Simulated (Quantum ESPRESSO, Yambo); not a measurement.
# A GW chain in Yambo: SnS2 (P-3m1), part 3 of 3

Aim: the G0W0 gap of SnS2 (P-3m1) on PBE with spin-orbit coupling, step by step.

Quantum ESPRESSO 7.5 and Yambo 5.3.0; PBE and many-body steps on it, plane waves. Known limits of the many-body steps: not at the basis limit.

So far. Step 3 (Bands along the symmetry lines): The gap is 1.549 eV, as in the run before at this level. Step 4 (Empty states on the mesh, 6×6×4 mesh, 176 bands): On this mesh the gap is 1.549 eV.

### Step 6. Screening and self-energy, 6×6×4 mesh, 176 bands, screening to 115.6 eV

Now the one-shot GW correction: screening in the RPA, then the self-energy of the levels asked for.

This step: G0W0 on PBE with spin-orbit coupling, plane waves, norm-conserving pseudopotentials.

Input file gw1.in:

```
HF_and_locXC
gw0
dyson
ppa
em1d
rim_cut
RandQpts= 1000000
RandGvec= 1 RL
EXXRLvcs= 84 Ry
VXCRLvcs= 336 Ry
Chimod= "HARTREE"
% BndsRnXp
 1 | 176 |
%
NGsBlkXp= 8.5 Ry
% LongDrXp
 1 | 1 | 1 |
%
% GbndRnge
 1 | 176 |
%
DysSolver= "n"
ExtendOut
PPAPntXp= 27.21138 eV
% QPkrange
 1 | 1 | 31 | 38 |
 11 | 11 | 31 | 38 |
%
```

Launch:

```bash
OMP_NUM_THREADS=2 mpirun -n 8 yambo -F gw1.in -J gw1 -C gw1 > gw1.log
```

The program printed:

```text
 Yambo, version 5.3.0

 [02] CORE Variables Setup
 =========================

  [... cell, symmetries and grids as in the set-up ...]

  [02.05] Energies & Occupations
  ==============================

  [X] === General ===
  [X] Electronic Temperature                        :  0.000000  0.000000 [eV K]
  [X] Bosonic    Temperature                        :  0.000000  0.000000 [eV K]
  [X] Finite Temperature mode                       : no
  [X] El. density                                   :  0.50124E+24 [cm-3]
  [X] Fermi Level                                   :  7.496435 [eV]

  [X] === Gaps and Widths ===
  [X] Conduction Band Min                           :  1.549087 [eV]
  [X] Valence Band Max                              :  0.000000 [eV]
  [X] Filled Bands                                  :   34
  [X] Empty Bands                                   :   35  176
  [X] Direct Gap                                    :  2.055642 [eV]
  [X] Direct Gap localized at k                     :  1
  [X] Indirect Gap                                  :  1.549087 [eV]
  [X] Indirect Gap between kpts                     :   1  11
  [X] Last valence band width                       :  1.228953 [eV]
  [X] 1st conduction band width                     :  1.798020 [eV]

 [03] Transferred momenta grid and indexing
 ==========================================

 IBZ Q-points                                      :  24
 BZ  Q-points                                      :  144

 K/Q-points units:
 rlu = crystal or reduced units; cc = cartesian coordinates; iku = interal k-units

 Q [ 1]         [rlu]:  0.000000  0.000000  0.000000
 Q [ 2]         [rlu]:  0.000000  0.000000  0.250000
 Q [ 3]         [rlu]:  0.000000  0.000000 -0.500000
 Q [ 4]         [rlu]:  0.35732E-16  0.16667       0.0000
 Q [ 5]         [rlu]:  0.35732E-16  0.16667      0.25000
 Q [ 6]         [rlu]:  0.35732E-16  0.16667     -0.50000
 Q [ 7]         [rlu]:  0.71465E-16  0.33333       0.0000
 Q [ 8]         [rlu]:  0.71465E-16  0.33333      0.25000
 Q [ 9]         [rlu]:  0.71465E-16  0.33333     -0.50000
 Q [10]         [rlu]: -0.10720E-15 -0.50000       0.0000
     [... 12 further rows ...]
 Q [23]         [rlu]:  0.71465E-16  0.33333     -0.25000
 Q [24]         [rlu]: -0.166667  0.500000 -0.250000

 [04] Coloumb potential Random Integration (RIM)
 ===============================================

  [04.01] RIM initialization
  ==========================

  * Diagonal components only detected *

  8 x (sBL volume)        :  0.030105 [a.u.]
  sBZ random points       :  1000000
  Points outside the sBZ  :   7994252
  RL volume               :  0.541887 [a.u.]
  Integrated volume       :  0.542276 [a.u.]

  [04.02] RIM integrals
  =====================

  Gamma point sphere radius             :  0.056428 [a.u.]
  Points outside the sphere             :   799564
  [Int_sBZ(q=0) 1/q^2]*(Vol_sBZ)^(-1/3) =:  7.694904
                                 should be <:  7.795600

  Summary of Coulomb integrals for non-metallic bands |Q|[au] RIM/Bare

  Q [1] 0.100000E-4 0.987083 * Q [2] 0.141044 0.996025
  Q [4] 0.175521 1.084584 * Q [5] 0.225169 1.046747
  Q [22] 0.225169 1.045646 * Q [3] 0.282088 1.005469
  Q [13] 0.304012 1.029769 * Q [6] 0.332237 1.012107
  Q [14] 0.335137 1.022835 * Q [7] 0.351043 1.022292
  Q [8] 0.378318 1.018179 * Q [23] 0.378318 1.017783
  Q [15] 0.414725 1.011363 * Q [9] 0.450339 1.010272
  Q [16] 0.464386 1.013168 * Q [24] 0.485333 1.011276
  Q [17] 0.485333 1.011661 * Q [10] 0.526564 1.010041
  Q [18] 0.543349 1.008046 * Q [11] 0.545127 1.009157
  Q [12] 0.597364 1.006694 * Q [19] 0.608024 1.008026
  Q [20] 0.624169 1.007494 * Q [21] 0.670274 1.005910

 [05] Dipoles
 ============

  [05.01] Setup: observables and procedures
  =========================================

  [WARNING] [x,Vnl] slows the Dipoles computation. To neglect it rename the ns.kb_pp file

 [06] Dynamic Dielectric Matrix (PPA)
 ====================================

 [SLK-Inversion]  Pools        :  2
 [SLK-Inversion]  BLACS grid   :  2  2

 [WR./gw1//ndb.pp]---------------------------------------------------------------
  Brillouin Zone Q/K grids (IBZ/BZ)                :   24  144   24  144
  RL vectors                                       :   7307 [WF]
  Coulomb cutoff potential                         : none
  Electronic Temperature                           :  0.000000 [K]
  Bosonic    Temperature                           :  0.000000 [K]
  PPA    diel. fun.  energies                      : Perdew, Burke & Ernzerhof(X)+Perdew, Burke & Ernzerhof(C)
  wavefunctions                                    : Perdew, Burke & Ernzerhof(X)+Perdew, Burke & Ernzerhof(C)
  Global Gauge                                     : length
  X matrix size                                    :  185
  X band range                                     :    1  176
  X e/h energy range                               : -1.000000 -1.000000 [eV]
  X Time ordering                                  : R
  X Hxc Kernel                                     : HARTREE
  X Drude frequency                                :  0.000000  0.000000
  X poles                                          :  100.0000 [o/o]
  RL vectors in the sum                            :   7307
  [r,Vnl] included                                 : yes
  Field direction                                  :  0.577350E-5  0.577350E-5  0.577350E-5
  BZ energy Double Grid                            : no
  BZ energy DbGd points                            : 0
  BZ Q point size factor                           : -1.000000
  X Optical Averaged directions                    : none

 [07] Local Exchange-Correlation + Non-Local Fock
 ================================================

 [VXC] Plane waves :   47651
 [EXS] Plane waves :   5943

 QP @ state[ 1 ] K range:  1  1
 QP @ state[ 1 ] b range:   31   38
 QP @ state[ 2 ] K range:  11  11
 QP @ state[ 2 ] b range:   31   38

 [xc] Functional : Perdew, Burke & Ernzerhof(X)+Perdew, Burke & Ernzerhof(C)
 [xc] LIBXC used to calculate xc functional
  PP Number of Atomic Species                      :  2
  NLCC RL compoments                               :   47651
  PP Number of Atomic Species                      :  2
  NLCC RL compoments                               :   47651

 [xc] E_xc :  -22.42538 [Ha]
      E_xc :  -44.85076 [Ry]

  Local XC kind (lXC) : Perdew, Burke & Ernzerhof(X)+Perdew, Burke & Ernzerhof(C)
  Non-Local XC kind (nlXC) : Hartree-Fock

  Corrections @ K [1] :  [eV]
 <31|nlXC|31> = -16.28110 -0.13008E-17 <31|lXC|31> = -13.78416  0.795999E-8
 <32|nlXC|32> = -16.28110 -0.61417E-17 <32|lXC|32> = -13.78416 -0.796000E-8
 <33|nlXC|33> = -16.40449 -0.11090E-16 <33|lXC|33> = -13.46699  0.89250E-09
 <34|nlXC|34> = -16.40449 -0.26790E-17 <34|lXC|34> = -13.46699 -0.550725E-8
 <35|nlXC|35> = -9.320781  0.65464E-18 <35|lXC|35> = -13.11171 -0.905179E-8
 <36|nlXC|36> = -9.320781  0.39407E-18 <36|lXC|36> = -13.11171 -0.11862E-09
 <37|nlXC|37> = -6.948547  0.23494E-18 <37|lXC|37> = -11.20136 -0.88961E-09
 <38|nlXC|38> = -6.948547 -0.17742E-17 <38|lXC|38> = -11.20136 -0.429478E-8

  Corrections @ K [11] :  [eV]
 <31|nlXC|31> = -16.19135  0.11391E-16 <31|lXC|31> = -13.09522 -0.510249E-8
 <32|nlXC|32> = -16.19135  0.74656E-17 <32|lXC|32> = -13.09522  0.89544E-09
 <33|nlXC|33> = -16.22161  0.10417E-16 <33|lXC|33> = -13.57581  0.110865E-7
 <34|nlXC|34> = -16.22162 -0.63370E-17 <34|lXC|34> = -13.57581 -0.112305E-7
 <35|nlXC|35> = -8.823723  0.22546E-18 <35|lXC|35> = -12.48697  0.200365E-7
 <36|nlXC|36> = -8.823720  0.12848E-17 <36|lXC|36> = -12.48697 -0.213179E-7
 <37|nlXC|37> = -6.355492  0.12775E-17 <37|lXC|37> = -10.77868 -0.215507E-8
 <38|nlXC|38> = -6.355493  0.17882E-17 <38|lXC|38> = -10.77868 -0.112900E-8

 [08] Dyson equation: Newton solver
 ==================================

  [08.01] G0W0 (W PPA)
  ====================

  [  GW  ] Bands range     :    1  176
  [GW/PPA] G damping       :  0.100000 [eV]

  QP @ state[ 1 ] K range:  1  1
  QP @ state[ 1 ] b range:   31   38
  QP @ state[ 2 ] K range:  11  11
  QP @ state[ 2 ] b range:   31   38

   Sc/G bands                                       :    1  176
   Sc/G damping                                     :  0.100000 ev
   Sc bands terminator                              : no
   Sx RL components                                 :   5943

   QP @ state[ 1 ] K range                          :  1  1
   QP @ state[ 1 ] b range                          :   31   38
   QP @ state[ 2 ] K range                          :  11  11
   QP @ state[ 2 ] b range                          :   31   38
   GF energies kind                                 : Perdew, Burke & Ernzerhof(X)+Perdew, Burke & Ernzerhof(C)
   GF WF`s kind                                     : Perdew, Burke & Ernzerhof(X)+Perdew, Burke & Ernzerhof(C)
   Xs energies kind                                 : Perdew, Burke & Ernzerhof(X)+Perdew, Burke & Ernzerhof(C)
   Xs WF`s kind                                     : Perdew, Burke & Ernzerhof(X)+Perdew, Burke & Ernzerhof(C)

 [11] Game Over & Game summary
```

Numbers from this step:

| Quantity | Value |
| --- | --- |
| G0W0 gap on the points computed | 2.671 eV |
| starting gap on the mesh | 1.549 eV |
| k of the valence top | 0, 0, 0 |
| k of the conduction bottom | 0, -0.5, 0.25 |
| least direct G0W0 gap on the computed points | 3.163 eV |
| Z at the valence top | 0.7758 |
| Z at the conduction bottom | 0.8064 |

The gap on the mesh goes from 1.55 eV to 2.67 eV, a correction of +1.12 eV.

Limits: finite bands, cutoff and mesh. v1 is the top filled band, c1 the lowest empty one. The levels before and after the correction (eV, zero at the valence-band top of each column):

```
           conduction bottom  valence top
Kohn-Sham               1.55         0.00
     G0W0               2.67         0.00
```

```
                         level  energy (eV)
Kohn-Sham                 Γ v3       -0.571
Kohn-Sham              Γ v2-v1        0.000
Kohn-Sham              Γ c1-c2        2.056
Kohn-Sham                 Γ c3        3.394
Kohn-Sham     (0 -0.5 0.25) v3       -0.678
Kohn-Sham  (0 -0.5 0.25) v2-v1       -0.555
Kohn-Sham  (0 -0.5 0.25) c1-c2        1.549
Kohn-Sham     (0 -0.5 0.25) c3        4.572
     G0W0                 Γ v3       -0.457
     G0W0              Γ v2-v1        0.000
     G0W0              Γ c1-c2        3.203
     G0W0                 Γ c3        4.459
     G0W0     (0 -0.5 0.25) v3       -0.730
     G0W0  (0 -0.5 0.25) v2-v1       -0.492
     G0W0  (0 -0.5 0.25) c1-c2        2.671
     G0W0     (0 -0.5 0.25) c3        5.605
```

### Step 7. Where the time went

Times are wall times on the hardware named with each run, good to a factor of about two.

```
                          step    time  memory (GiB)
                  ground state    23 s           1.7
bands along the symmetry lines    23 s           1.9
      empty states on the mesh    56 s           1.6
```

### Step 8. Results

```yaml
pbe_gap: 1.55 eV, indirect
g0w0_gap_on_the_mesh: 2.67 eV
gw_settings: 6×6×4 mesh, 176 bands, screening to 115.6 eV, Godby-Needs plasmon pole
known_limits: not at the basis limit
```

G0W0 moves the gap on the mesh from 1.55 eV to 2.67 eV (+1.12 eV), with Z of 0.78 and 0.81 at the edges. Only 2 of the mesh's irreducible points were corrected, so a valley elsewhere could overtake. The dearest step here is «screening and self-energy». Bands and cutoff are finite, so the gap is not at the basis limit. The miss can reach some tenths of an eV and take either sign; the mesh is an error of its own. In the G0W0 run levels were corrected at 2 k points alone, so a gap called «on the mesh» is the least over those, and an edge elsewhere would be missed.

[Paths, hosts, dates, memory and timing lines, banners, echoed tables and standing remarks are left out of the program output.]

[Logs are printed without paths, hosts, clocks, repeated set-up lines and the standing remarks that a program may print on its own settings, such as how far it seeks lower states.]

[Runs of the session that timed out or met a known fault of the program may be left out.]

[Hosts, paths, dates, database ids (printed as entryN), source tags and the programs' standing remarks are cut or masked in the printed files.]
